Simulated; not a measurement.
# Magnetic state of YCo2Ge2 from several starts

Aim: find out whether YCo2Ge2 carries moments, and which collinear order costs least.

Main program and level: unnamed code; PBE; plane-wave spin-polarised DFT, collinear, PAW, self-consistent single point; PAW set soft_1.

### 1. Set-up

It takes space group I4/mmm (No. 139, tetragonal). The conventional cell has a = 3.970 Å, b = 3.970 Å, c = 10.060 Å, α = 90.00°, β = 90.00°, γ = 90.00°. Nearest to Y lie 8 Ge at 3.09 Å and 8 Co at 3.20 Å. Nearest to Co lie 4 Ge at 2.33 Å and 4 Co at 2.81 Å and 4 Y at 3.20 Å. Ge has 4 Co at 2.33 Å and 1 Ge at 2.59 Å and 4 Y at 3.09 Å nearest. Farther neighbours are not listed.

### 2. Order 1, typed as ferro ++

A self-consistent run from these starting moments shows which magnetic state they lead to.

All moments start parallel, the simplest order.

Contents of input.yaml:

```yaml
crystal:
  lattice:
    - [-1.985, 1.985, 5.03]
    - [1.985, -1.985, 5.03]
    - [1.985, 1.985, -5.03]
  atoms:
    - { symbol: "Y", position: [0.0, 0.0, 0.0] }
    - { symbol: Co, position: [0.75, 0.25, 0.5], spin: 2.0 }
    - { symbol: Co, position: [0.25, 0.75, 0.5], spin: 2.0 }
    - { symbol: Ge, position: [0.62888054, 0.62888054, 0.0] }
    - { symbol: Ge, position: [0.37111946, 0.37111946, 0.0] }
magnetization:
  spin_polarized: true
kpoints:
  mp_grid: { grid: [12, 12, 12] }
hamiltonian:
  xc: pbe
  pseudopotentials: { kind: paw, paw: { folder: soft_1 } }
scf:
  occupations: { method: fermi_dirac, width: 0.05 }
  lower_state_search: "off"
checkpoint:
  write: ground.run
  compress: false
  write_wavefunctions: false
  write_every: 100000
output:
  write_density: true
  write_potential: true
  elf: true
  volumetric_format: npy
```

Launch:

```sh
$ dft run input.yaml --threads 4 --pin off --max-ram 8192MiB --backend cpu --events-out ev --progress --plain --runs-dir out
```

Numbers of over 12 decimals in the logs are rounded to 6 here.

What it wrote:

```text
Engine: dft, x86_64-unknown-linux-gnu
Pseudopotentials: kind: paw
Pseudopotential: Y, paw, valence charge 11, recommended cutoff 420 eV (normal), soft_1/Y.paw
Pseudopotential: Co, paw, valence charge 17, recommended cutoff 420 eV (normal), soft_1/Co.paw
Pseudopotential: Ge, paw, valence charge 14, recommended cutoff 420 eV (normal), soft_1/Ge.paw
Functional definition: PBE
  parameter kappa = 0.804
  parameter beta = 0.066725
  exchange = pbe_x(kappa = kappa, mu = beta*pi^2/3)
  correlation = pbe_c(beta = beta)
Crystal: 5 atoms, lattice volume = 79.277 Å³
Basis set: ecut = 420 eV, 1581 PW (Γ)
Bands: 47, of which v1, the nominal top of the filled ones, is band 37 counted from 1 (36 counted from 0)
Symmetry: 16 space group operations
Space group: I4/mmm (ITA 139), of the structure as read, at distance tolerance 4.3e-5 Å
Magnetic group: BNS 139.531 (UNI 1191), of the structure as read, at distance tolerance 4.3e-5 Å
k-points: 163 of 1728
Non-local potential: Y, projectors of the file, l = 0: 3, l = 1: 2, l = 2: 2, l = 3: 1
Non-local potential: Co, projectors of the file, l = 0: 3, l = 1: 2, l = 2: 3, l = 3: 1
Non-local potential: Ge, projectors of the file, l = 0: 2, l = 1: 2, l = 2: 3, l = 3: 1
PAW form: soft (Blöchl's): semilocal exchange-correlation on the pseudo side does not see the compensation charge
PAW one-centre angular grid: Y, 590 points (default); XC on 64 Gauss nodes
PAW one-centre angular grid: Co, 590 points (default); XC on 64 Gauss nodes
PAW one-centre angular grid: Ge, 590 points (default); XC on 64 Gauss nodes
Initial density: superposition of atomic densities (chi_scale 0.1, normalization cell, long waves kept (reshape's long-wave potential 0.00 eV rms))
Starting moments: Σ|m| = 4 μB on 2 of 5 sites
Initial wavefunctions: pseudopotential atomic-orbital guess
Functional: x = pbe(κ = 0.804, μ = 0.219515), c = pbe(β = 0.066725)
iter 1 solved again at ethr=2.33e-3 eV; its pass at ethr=3.10e-3 eV (dr2=1.70e0 eV) is discarded
SCF iter   1: F=—  HF=-22693.536957 eV  |F-HF|=—  |Δ(HF+E_count)|=         —  Δρ=6.71e-2 (↑4.74e-2 ↓6.71e-2)  dr2=1.70e0  dr2_m=2.18e0  M=1.996 μB ∫|m|=2.358 μB  β_m=0.30  ethr=2.33e-3  ⟨swp⟩=1.2  Hψ=67721  notcnv=0
preconditioner: auto → Kerker (q_TF=auto, 2.691 Å⁻¹)  [metal: Δε(μ)=0.002 eV  Ē_g=16.108 eV  σ=0.050 eV  W_gap=0.01  n_scr=32 (ndim 8)  ℏωp=30.9 eV  f_vac=0.000  D(μ)=4.12/eV (n_scr^D=32)]
spin=Collinear: Kerker preconditioning applied to the charge; magnetization (m = ρ↑ − ρ↓) channel mixes plain (no charge-response kernel on spin).
SCF iter   2: F=—  HF=-22693.697671 eV  |F-HF|=—  |Δ(HF+E_count)|=   1.61e-1  Δρ=5.42e-2 (↑4.15e-2 ↓5.42e-2)  dr2=1.02e0  dr2_m=1.54e0  M=1.780 μB ∫|m|=2.175 μB  β_m=0.30  ethr=2.33e-3  ⟨swp⟩=2.0  Hψ=18524  notcnv=0
SCF iter   3: F=—  HF=-22693.711345 eV  |F-HF|=—  |Δ(HF+E_count)|=   1.37e-2  Δρ=3.87e-2 (↑3.87e-2 ↓3.26e-2)  dr2=4.07e-2  dr2_m=9.15e-1  M=1.699 μB ∫|m|=2.108 μB  β_m=0.30  ethr=1.40e-3  ⟨swp⟩=2.9  Hψ=28764  notcnv=0  defer=9
SCF iter   4: F=—  HF=-22693.786686 eV  |F-HF|=—  |Δ(HF+E_count)|=   7.53e-2  Δρ=3.69e-2 (↑2.90e-2 ↓3.69e-2)  dr2=9.88e-2  dr2_m=7.86e-1  M=1.480 μB ∫|m|=1.902 μB  β_m=0.30  ethr=5.57e-5  ⟨swp⟩=2.0  Hψ=30281  notcnv=0  defer=479
SCF iter   5: F=—  HF=-22693.834504 eV  |F-HF|=—  |Δ(HF+E_count)|=   4.78e-2  Δρ=2.87e-2 (↑2.82e-2 ↓2.87e-2)  dr2=1.20e-2  dr2_m=5.86e-1  M=1.341 μB ∫|m|=1.767 μB  β_m=0.30  ethr=5.57e-5  ⟨swp⟩=2.0  Hψ=20028  notcnv=0  defer=590
SCF iter   6: F=—  HF=-22693.888940 eV  |F-HF|=—  |Δ(HF+E_count)|=   5.44e-2  Δρ=2.83e-2 (↑2.83e-2 ↓2.12e-2)  dr2=3.54e-2  dr2_m=4.43e-1  M=1.218 μB ∫|m|=1.646 μB  β_m=0.30  ethr=1.64e-5  ⟨swp⟩=2.1  Hψ=27683  notcnv=0  defer=599
SCF iter   7: F=—  HF=-22693.920316 eV  |F-HF|=—  |Δ(HF+E_count)|=   3.14e-2  Δρ=2.36e-2 (↑2.36e-2 ↓2.17e-2)  dr2=3.07e-3  dr2_m=3.71e-1  M=1.088 μB ∫|m|=1.505 μB  β_m=0.30  ethr=1.64e-5  ⟨swp⟩=1.6  Hψ=19148  notcnv=0  defer=601
SCF iter   8: F=—  HF=-22693.944248 eV  |F-HF|=—  |Δ(HF+E_count)|=   2.39e-2  Δρ=2.09e-2 (↑1.96e-2 ↓2.09e-2)  dr2=2.48e-3  dr2_m=2.98e-1  M=0.983 μB ∫|m|=1.384 μB  β_m=0.30  ethr=4.20e-6  ⟨swp⟩=2.0  Hψ=25631  notcnv=0  defer=601
SCF iter   9: F=—  HF=-22693.964392 eV  |F-HF|=—  |Δ(HF+E_count)|=   2.01e-2  Δρ=1.90e-2 (↑1.73e-2 ↓1.90e-2)  dr2=2.82e-3  dr2_m=2.39e-1  M=0.894 μB ∫|m|=1.276 μB  β_m=0.30  ethr=3.40e-6  ⟨swp⟩=2.0  Hψ=19509  notcnv=0  defer=601
[...]
spin-set hold released at iteration 11 (site moments contracting): the magnetisation degrees of freedom join the quasi-Newton model from the next iteration; the mixer history was flushed
[...]
SCF iter  15: F=—  HF=-22694.048466 eV  |F-HF|=—  |Δ(HF+E_count)|=   1.69e-3  Δρ=1.29e-3 (↑1.29e-3 ↓6.88e-4)  dr2=8.05e-4  dr2_m=6.64e-4  M=0.190 μB ∫|m|=0.279 μB  β_m=0.85  ethr=6.37e-7  ⟨swp⟩=2.0  Hψ=20096  notcnv=0  defer=619
SCF iter  16: F=—  HF=-22694.050296 eV  |F-HF|=—  |Δ(HF+E_count)|=   1.83e-3  Δρ=8.98e-4 (↑1.36e-4 ↓8.98e-4)  dr2=2.63e-4  dr2_m=1.83e-4  M=0.111 μB ∫|m|=0.149 μB  β_m=0.93  ethr=6.37e-7  ⟨swp⟩=2.2  Hψ=27245  notcnv=0  defer=619
SCF iter  17: F=—  HF=-22694.050653 eV  |F-HF|=—  |Δ(HF+E_count)|=   3.58e-4  Δρ=5.54e-4 (↑2.31e-4 ↓5.54e-4)  dr2=2.54e-4  dr2_m=6.83e-5  M=0.068 μB ∫|m|=0.089 μB  β_m=0.96  ethr=3.61e-7  ⟨swp⟩=2.0  Hψ=23221  notcnv=0  defer=620
SCF iter  18: F=—  HF=-22694.050875 eV  |F-HF|=—  |Δ(HF+E_count)|=   2.22e-4  Δρ=2.05e-4 (↑1.26e-4 ↓2.05e-4)  dr2=6.62e-5  dr2_m=2.71e-6  M=-0.000 μB ∫|m|=0.002 μB  β_m=0.98  ethr=3.48e-7  ⟨swp⟩=2.0  Hψ=27116  notcnv=0  defer=616
SCF iter  19: F=—  HF=-22694.050877 eV  |F-HF|=—  |Δ(HF+E_count)|=   1.38e-6  Δρ=3.46e-5 (↑3.20e-5 ↓3.46e-5)  dr2=3.65e-6  dr2_m=1.67e-7  M=0.002 μB ∫|m|=0.002 μB  β_m=0.99  ethr=9.07e-8  ⟨swp⟩=1.6  Hψ=16902  notcnv=0  defer=616
SCF iter  20: F=—  HF=-22694.050878 eV  |F-HF|=—  |Δ(HF+E_count)|=   1.36e-6  Δρ=1.00e-4 (↑8.07e-5 ↓1.00e-4)  dr2=2.37e-5  dr2_m=8.37e-8  M=0.002 μB ∫|m|=0.002 μB  β_m=0.99  ethr=5.00e-9  ⟨swp⟩=2.0  Hψ=25664  notcnv=0  defer=616
SCF iter  21: F=—  HF=-22694.050876 eV  |F-HF|=—  |Δ(HF+E_count)|=   1.62e-6  Δρ=6.02e-5 (↑4.34e-5 ↓6.02e-5)  dr2=7.55e-6  dr2_m=5.84e-8  M=0.002 μB ∫|m|=0.002 μB  β_m=0.90  ethr=5.00e-9  ⟨swp⟩=2.0  Hψ=22017  notcnv=0  defer=616
SCF iter  22: F=—  HF=-22694.050876 eV  |F-HF|=—  |Δ(HF+E_count)|=   5.03e-7  Δρ=1.91e-5 (↑1.68e-5 ↓1.91e-5)  dr2=7.92e-7  dr2_m=6.31e-9  M=-0.001 μB ∫|m|=0.001 μB  β_m=0.90  ethr=5.00e-9  ⟨swp⟩=2.6  Hψ=25167  notcnv=0  defer=616
SCF iter  23: F=—  HF=-22694.050876 eV  |F-HF|=—  |Δ(HF+E_count)|=   4.67e-8  Δρ=7.26e-6 (↑6.38e-6 ↓7.26e-6)  dr2=1.16e-7  dr2_m=9.75e-10  M=-0.000 μB ∫|m|=0.000 μB  β_m=0.95  ethr=1.08e-9  ⟨swp⟩=1.4  Hψ=14858  notcnv=0  defer=616
SCF iter  24: F=-22694.050876 eV  HF=-22694.050876 eV  |F-HF|=8.95e-10  |Δ(HF+E_count)|=   7.10e-9  Δρ=7.50e-7 (↑4.38e-7 ↓7.50e-7)  dr2=8.55e-10  dr2_m=4.15e-11  M=-0.000 μB ∫|m|=0.000 μB  ethr=1.37e-10  ⟨swp⟩=6.5  Hψ=37080  notcnv=0
WARN: the starting moments were not kept: the SCF closed with an absolute magnetisation of 7.1e-5 μB, where they sum to 4 μB in size (2 sites). That is at most 0.1 of that sum. Measured as dr2_m measures the in/out step, that magnetisation stands 4.5e-9 eV from none, at or under the dr2_threshold of 1.0e-7 eV: it is no larger than a step whose dr2_m would equal this threshold. The system may hold no moment; this SCF  [...]
SCF 1 converged in 24 iterations: F = -22694.050876 eV  dr2 = 8.55e-10
  greatest PAW one-centre occupation: 1.000 electrons in one spin orbital (limit 2), on the Co atom at site 2 (counted from 0), in its partial waves of l = 1
SCF converged after 24 iterations
Magnetization: -0.0001 μB (36.5000 up, 36.5000 down)
Absolute magnetization: 0.0001 μB (∫|ρ↑−ρ↓|, with the PAW one-centre terms)
Spin contamination: 0.0000 ħ² per cell (⟨S²⟩ above its minimum at these occupations)
Per-site moments (μB) at R_I (Å): [(-5.548663463216673e-7, 1.275517), (-2.888300574846847e-5, 0.960769), (-2.8883005748723615e-5, 0.960769), (8.002738455510306e-7, 0.960769), (8.002738455267488e-7, 0.960769)]
Free energy (F): -22694.050876 eV
Harris-Foulkes:  -22694.050876 eV  (|F-HF|=8.95e-10)
Internal energy: -22694.023182 eV  (E = F + TS)
E sigma→0 (E₀):  -22694.037029 eV
Entropy (-TS):   -0.027694 eV (-5.539 meV/atom)
Fermi energy:    14.442627 eV
--- Per-component energies (eV) ---
  E_band       = -819.314117
  E_kinetic    = 1095.375505
  E_local      = -11614.088559  (includes V_loc(G=0)·N_el)
  E_nonlocal   = 1338.970735
  E_hartree    = 5343.631175
  E_xc         = -509.961755
  E_vxc        = -578.094558  (∫ρ·V_xc dr)
  E_paw        = -9995.335551  (= ΣΔE_a)
  E_vpaw       = -1748.742697  (= ΣTr[D̂ρ^β])
  E_aug_tail   = -0.000006  (compensation charges beyond the density's cutoff)
  E_ewald      = -8352.614725
  E_smearing   = -0.027694  (= −TS)
  E_closure    = -0.000000  (closes the sum)
  Σ components = -22694.050876   (vs F -22694.050876, Δ=0.00e0)
--- Band table (eV; the first three rows and the last of 326) ---
  k-point 0 ↑: bands = [... 33 lower, 13.6511, 13.6511, 13.7263, 14.0100, 14.2776, 16.7736, 16.7736, 17.3714, ... 6 higher]
  k-point 1 ↑: bands = [... 33 lower, 13.5716, 13.6130, 13.6606, 13.9934, 14.4189, 15.8074, 17.0174, 17.8419, ... 6 higher]
  k-point 2 ↑: bands = [... 33 lower, 13.4454, 13.5016, 13.5158, 13.9731, 14.5756, 14.9951, 17.6058, 18.0439, ... 6 higher]
  k-point 162 ↓: bands = [... 33 lower, 14.0360, 14.0360, 14.2775, 14.6185, 15.2788, 17.2289, 17.2289, 17.2696, ... 6 higher]
```

Run time: 61 s. Hardware: 4 threads of Intel Xeon Platinum 8488C (Sapphire Rapids), shared host; peak memory 1.1 GiB; 3.7 min of CPU time.

The site moment vanishes on all atoms.

The run ends non-magnetic by the rule used here (no moment over 0.15 μB; the largest is 0.000).

Valence density in the ac plane of the conventional cell at fractional y = 0.000, with atoms of Y and Co and Ge within 0.2 Å of it. It is the smooth field of the valence electrons, not physical close to the nuclei.

Ten steps, logarithmic in the rise over the least value, from '_' (0 e/Å³) to '@' (38 e/Å³), each cell a mean:
```
====--::____________..::====
----::________________..::--
____________________________
__________........__________
________..--++**++::..______
______..--**@@@@%%==..______
........::++%%@@##==........
**==::....::--==--::....--++
@@##==....________....::++@@
%%**--..____________....==##
::::..________________....::
....______________________..
......__________________....
==--....______________..::==
@@##--..____________..::++%%
@@##--................::++%%
--::....::--++**++--....::--
........--**@@@@%%==::......
________::++%%@@##==..______
________..::--==--..________
____________________________
::..____________________....
====--..______________::--==
======::____________..--====
```
Columns run along a (4.0 Å), rows up along c (10.1 Å), edges of the conventional cell, whose origin can differ from the input's. Atoms in or near the plane, at fractional coordinates: Y at (0.00, 0.00), Co at (0.50, 0.75), Co at (0.50, 0.25), Ge at (0.00, 0.63), Ge at (0.00, 0.37).

ELF in the ac plane of the conventional cell at fractional y = 0.000, with atoms of Y and Co and Ge within 0.2 Å of it. It is the smooth field of the valence electrons, not physical close to the nuclei.

Values, 24 rows by 14 columns, each cell a mean:
```
0.68 0.79 0.82 0.55 0.16 0.11 0.19 0.22 0.15 0.10 0.28 0.72 0.84 0.75
0.78 0.72 0.56 0.26 0.14 0.21 0.30 0.33 0.27 0.16 0.14 0.38 0.65 0.76
0.27 0.22 0.15 0.14 0.23 0.30 0.32 0.32 0.32 0.28 0.19 0.13 0.17 0.25
0.09 0.12 0.16 0.22 0.23 0.22 0.21 0.21 0.22 0.23 0.24 0.20 0.14 0.10
0.21 0.22 0.23 0.20 0.21 0.27 0.36 0.38 0.32 0.24 0.19 0.22 0.24 0.22
0.33 0.33 0.30 0.20 0.24 0.40 0.60 0.68 0.52 0.32 0.20 0.24 0.32 0.33
0.38 0.40 0.41 0.30 0.26 0.35 0.51 0.57 0.45 0.31 0.26 0.36 0.41 0.39
0.25 0.31 0.41 0.44 0.31 0.25 0.27 0.28 0.26 0.27 0.37 0.44 0.37 0.27
0.40 0.19 0.33 0.48 0.48 0.36 0.26 0.24 0.29 0.41 0.50 0.43 0.26 0.23
0.26 0.23 0.36 0.48 0.52 0.46 0.38 0.36 0.41 0.50 0.52 0.44 0.30 0.20
0.37 0.40 0.45 0.48 0.45 0.38 0.31 0.30 0.33 0.41 0.48 0.48 0.44 0.39
0.54 0.54 0.51 0.45 0.35 0.27 0.21 0.20 0.23 0.30 0.40 0.49 0.53 0.54
0.49 0.50 0.50 0.47 0.39 0.30 0.24 0.23 0.26 0.33 0.43 0.48 0.50 0.49
0.27 0.33 0.42 0.49 0.50 0.43 0.36 0.34 0.39 0.46 0.50 0.46 0.38 0.29
0.38 0.20 0.33 0.48 0.52 0.44 0.35 0.32 0.38 0.48 0.52 0.43 0.26 0.23
0.29 0.22 0.35 0.47 0.42 0.29 0.22 0.22 0.24 0.34 0.47 0.44 0.29 0.20
0.32 0.36 0.43 0.39 0.28 0.29 0.35 0.38 0.32 0.27 0.31 0.42 0.41 0.34
0.38 0.39 0.37 0.25 0.26 0.40 0.60 0.68 0.51 0.33 0.23 0.31 0.39 0.38
0.28 0.29 0.26 0.19 0.22 0.35 0.51 0.57 0.45 0.30 0.19 0.22 0.28 0.28
0.16 0.18 0.22 0.22 0.20 0.22 0.26 0.28 0.25 0.22 0.21 0.22 0.20 0.17
0.10 0.10 0.13 0.20 0.25 0.26 0.24 0.24 0.25 0.26 0.23 0.16 0.12 0.11
0.49 0.42 0.26 0.14 0.18 0.28 0.34 0.35 0.33 0.25 0.15 0.18 0.33 0.46
0.81 0.82 0.72 0.38 0.13 0.16 0.26 0.29 0.22 0.13 0.20 0.55 0.77 0.81
0.53 0.76 0.84 0.62 0.17 0.09 0.16 0.19 0.13 0.09 0.33 0.77 0.83 0.66
```
Columns run along a (4.0 Å), rows up along c (10.1 Å), edges of the conventional cell, whose origin can differ from the input's. Atoms in or near the plane, at fractional coordinates: Y at (0.00, 0.00), Co at (0.50, 0.75), Co at (0.50, 0.25), Ge at (0.00, 0.63), Ge at (0.00, 0.37).

(Part 1 of 2 ends here.)

[Logs and program files are shortened in this print: banners, set-up blocks, solver, clock and traceback lines can be left out without a mark of their own.]

[Logs are printed without paths, hosts, clocks, repeated set-up lines and the standing remarks that a program may print on its own settings, such as how far it seeks lower states.]

[Hosts, paths, dates, database ids (printed as entryN), source tags and the programs' standing remarks are cut or masked in the printed files.]

[Where a cell is said to come from a database of computed structures, the database is the Materials Project.]
